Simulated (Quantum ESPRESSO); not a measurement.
# MnPd: longitudinal stiffness of the ferromagnetic moment from three fixed-moment energies

## Problem

Tetragonal MnPd belongs to a family of ordered manganese alloys used to pin the magnetisation of neighbouring layers in thin-film devices. Spin models of such materials usually let the atomic moments turn but keep their length fixed. That is safe only if changing the length costs much more energy than heat or a field can supply.

The primitive cell holds one Mn and one Pd atom, so a calculation in it aligns all Mn moments in parallel. Real MnPd is an antiferromagnet; the state treated here is its hypothetical ferromagnetic counterpart. The starting structure was taken from the Crystallography Open Database, and the measured cell was kept without relaxation.

| quantity | symbol | value | unit | origin |
| --- | --- | --- | --- | --- |
| middle moment | $M_2$ | 4.032 | μB | set in the calculation |
| step of the moment | $\delta M$ | 0.576 | μB | set in the calculation |
| temperature | $T$ | 100 | K | chosen condition |
| field | $B$ | 10 | T | chosen condition |

Constants: $\mu_B$ = 5.7884×10⁻⁵ eV/T; $k_B$ = 8.6173×10⁻⁵ eV/K.

The total moment was held at three equally spaced values, which gave these energies:

Free energy per cell less that at zero moment (computed: Quantum ESPRESSO, LDA, k mesh 10×10×10, total moment held fixed, smearing 0.136 eV):

| point | M (μB) | E (meV) |
| --- | --- | --- |
| 1 | 3.456 | −762.81 |
| 2 | 4.032 | −894.15 |
| 3 | 4.608 | −852.57 |

With the moment held fixed, the two spin directions have separate Fermi levels. The same runs give:

For reference: half the difference of the Fermi levels at the middle point and the two one-sided slopes (computed: Quantum ESPRESSO, LDA, k mesh 10×10×10, total moment held fixed, smearing 0.136 eV):

| quantity | value |
| --- | --- |
| (E_F↑ − E_F↓)/2 at point 2 (meV/μB) | −148 |
| slope between points 1 and 2 (meV/μB²) | 227 |
| slope between points 2 and 3 (meV/μB²) | 872 |

Let $M$ be the moment per cell counted in Bohr magnetons. It is the total of Mn, Pd and the space between them, not the length of the Mn moment alone.

1. Put a parabola through the three energies and find its curvature, the equilibrium moment and the energy there.
2. Find the longitudinal susceptibility and the rise of the moment in the given field.
3. Estimate the thermal spread of the moment at the given temperature.
4. Find the curvature that a quartic Landau curve of the same depth and equilibrium moment would have.
5. Show what the difference of the Fermi levels measures, and use it to judge the parabola at the minimum.

## Solution

### The parabola through three points

The first approximation is to stop the expansion of the energy about its minimum at second order:

$$E(M)\approx E_0+\frac{C}{2}(M-M_0)^2 .$$

Written about the middle point, with $x=M-M_2$, the same curve is $E=E_2+sx+Cx^2/2$. At $x=\pm\delta M$ it gives

$$E_3-E_1=2s\,\delta M,\qquad E_3-2E_2+E_1=C\,(\delta M)^2 .$$

The second relation gives the curvature:

$$C=\frac{-852.57-2(-894.15)-762.81}{0.576^2}=521.2\ \text{meV}/\mu_B^2 .$$

The minimum lies at $x=-s/C$, so

$$M_0=M_2-\frac{E_3-E_1}{2\,\delta M\,C}
=4.032+\frac{89.76}{2\times0.576\times521.2}=4.181\ \mu_B .$$

The energy there is $E_2-s^2/(2C)$:

$$E_0=E_2-\frac{(E_3-E_1)^2}{8(\delta M)^2C}
=-894.15-\frac{(-89.76)^2}{8\times0.576^2\times521.2}=-900.0\ \text{meV}.$$

### Response to a field

A field along the moment adds $-\mu_BBM$ to the energy. Setting the derivative of the sum to zero gives

$$C(M-M_0)=\mu_BB,\qquad \Delta M=\frac{\mu_BB}{C}.$$

The magnetic moment itself is $\mu_BM$, so its derivative with respect to $B$ is $\chi_{\rm hf}=\mu_B^2/C$. With the Bohr magneton converted from eV/T to meV/T,

$$\Delta M=\frac{5.7884\times10^{-5}\times10^3\times10}{521.2}=0.00111\ \mu_B .$$

Dividing by 10 T gives $\chi_{\rm hf}\approx1.1\times10^{-4}\ \mu_B/\text{T}$ per cell.

### Thermal spread

Now treat the moment of each cell as an independent classical variable at the given temperature. The curvature itself comes from much hotter electrons: the smearing has the Fermi–Dirac form, and its width is well over ten times $k_BT$. Using $C$ here assumes that the stiffness changes little when the electrons are cooled, which is not tested. With $y=M-M_0$ and $\beta=1/(k_BT)$, the Boltzmann weight is Gaussian, and

$$Z=\int_{-\infty}^{\infty}e^{-\beta Cy^2/2}\,dy=\sqrt{\frac{2\pi}{\beta C}},\qquad
\langle y^2\rangle=-\frac{2}{\beta}\frac{\partial\ln Z}{\partial C}=\frac{k_BT}{C}.$$

Hence

$$\langle y^2\rangle^{1/2}=\sqrt{\frac{8.6173\times10^{-5}\times10^3\times100}{521.2}}=0.129\ \mu_B,$$

$$\rho=\frac{0.129}{4.181}=0.031 .$$

### The quartic Landau curve

For $E=-aM^2/2+bM^4/4$, the minimum is at $M_0^2=a/b$. The energy there is $E_0=-aM_0^2/4$, and the curvature is $-a+3bM_0^2=2a$. Eliminating $a$ gives

$$C_L=-\frac{8E_0}{M_0^2}=\frac{8\times900.0}{4.181^2}=412\ \text{meV}/\mu_B^2 .$$

This is about a fifth below the curvature of the parabola.

### What the Fermi levels measure

By Janak's theorem, the derivative of the energy with respect to an occupation is the corresponding level. For the free energy with smeared occupations, minimised at fixed electron numbers $N_\uparrow$ and $N_\downarrow$, this becomes

$$dE=E_{F\uparrow}\,dN_\uparrow+E_{F\downarrow}\,dN_\downarrow .$$

At constant total charge $dN_\uparrow=-dN_\downarrow=dM/2$, so

$$\frac{dE}{dM}=\frac{E_{F\uparrow}-E_{F\downarrow}}{2}.$$

The slope of this half-difference is therefore a curvature obtained without using the energies.

| quantity | estimate | reference | unit | estimate less reference |
| --- | --- | --- | --- | --- |
| equilibrium moment per cell | 4.181 | 4.267 (a) | μB | −0.086 (−2.0 %) |
| energy less that at zero moment | −900.0 | −913.8 (a) | meV | +14 (+1.5 %) |
| curvature | 521.2 | 549 (b) | meV/μB² | −28 (−5.1 %) |

(a) Full calculation: Quantum ESPRESSO, LDA, k mesh 10×10×10, free self-consistent run without constraint, smearing 0.136 eV.

(b) Full calculation: Quantum ESPRESSO, LDA, k mesh 10×10×10, smearing 0.14 eV, slope of half the difference of the two Fermi levels between points 1 and 3.

### Agreement of the two curvatures

Both routes average the true curvature $E''$ over the same range. Integration by parts gives for the energies

$$C=\frac{1}{(\delta M)^2}\int_{-\delta M}^{\delta M}(\delta M-|x|)\,E''(M_2+x)\,dx,$$

a triangular weight, whereas the Fermi levels at the outer points weight the range evenly. If $E''$ varied linearly, both would return its value at $M_2$. The larger Fermi-level result shows that $E''$ rises faster than linearly on average. Since an exact relation links energies and Fermi levels, the agreement to about 5% checks only the numerics and the averaging. It does not test the stiffness at the minimum, nor the effect of the smearing, which both routes share.

### Stiffness at the minimum

The one-sided slopes are 227 and 872 meV/$\mu_B^2$. They are averages over adjacent intervals whose centres lie one step apart, so the curvature grows by roughly $1.1\times10^3$ meV/$\mu_B^2$ for each $\mu_B$.

This growth explains the misses in moment and energy. A cubic term $Kx^3/6$ adds $K(\delta M)^2/6$, here roughly 60 meV/$\mu_B$, to the slope that the parabola assigns to the middle point. That slope is about $-78$ meV/$\mu_B$, while the Fermi levels give $-148$. The parabola thus places the minimum too close to $M_2$ and too high. The small percentage errors flatter it, because most of both values is already contained in the middle point: the free run lies about 20 meV below that point, the parabola only about 6.

The free-run minimum lies roughly 0.23 $\mu_B$ above $M_2$. Carrying the curvature there linearly gives roughly 800 meV/$\mu_B^2$, about one and a half times $C$ and twice the Landau value. The thermal spread is much smaller than the step, so of the curvatures found here this local one is the relevant one, though it too belongs to the smeared electrons. It lowers the susceptibility by about a third and the spread by about a fifth, to roughly 0.10 $\mu_B$.

A plausible cause, conjectured here, is that the majority $d$ states of Mn are nearly full, so that further growth of the moment must use states of low density. The energies and Fermi levels used here do not show which states take up the added moment.

### Range of validity

In the ferromagnetic state the total moment of the cell is stiff: with the curvatures found here, 10 T changes it by about a thousandth of a Bohr magneton, and 100 K spreads it by a few per cent. This total is not the length of one atomic moment. Pd carries a small part of it, and when the total grows across the three points, a substantial part of the growth appears outside the sphere around Mn. The Mn moment therefore follows a uniform field even less than the total does, and a fixed length is a fair first approximation for that response. For thermal changes the estimate is only a rough guide, because $C$ is not the stiffness of a single Mn moment and belongs to electrons far hotter than the chosen temperature. For the real antiferromagnet this remains an indication only, and its measured susceptibility also contains the canting of opposed moments and orbital terms.

The thermal estimate gives fluctuations of every wavelength the stiffness of the uniform mode. Real longitudinal fluctuations have a spectrum of stiffnesses and are partly quantum.

### The limiting input

On the energy curve at the chosen smearing, the position of the middle point, $M_2$, limits the accuracy of the parabola. Each 0.1 $\mu_B$ between it and the minimum of that curve changes the curvature by roughly 110 meV/$\mu_B^2$. The susceptibility scales as $C^{-1}$ and the thermal spread as $C^{-1/2}$. Three closer points centred on the free-run moment would remove most of this error.

They would not remove the effect of the smearing. It enters the equilibrium moment, the depth and every curvature, and the reference values share it, so the percentage errors do not include it. At the free-run moment the entropy term in the free energy is larger than the parabola's whole miss in energy. Runs with a narrower smearing were left out, so it stays open whether $M_2$ or the smearing limits the stiffness at the chosen temperature.

Measured cost of this study's runs, whether or not they are used above (Quantum ESPRESSO's pw.x, SCF, LDA, spin-polarised, MnPd, 2 atoms, k-mesh 10×10×10, cutoff 544.2 eV): 12 runs, 50 to 88 s each, on 2 MPI ranks of Intel Xeon Platinum 8259CL at 2.50GHz (Skylake/Cascade Lake), shared host.

[This study's Quantum ESPRESSO runs used version 7.5.]
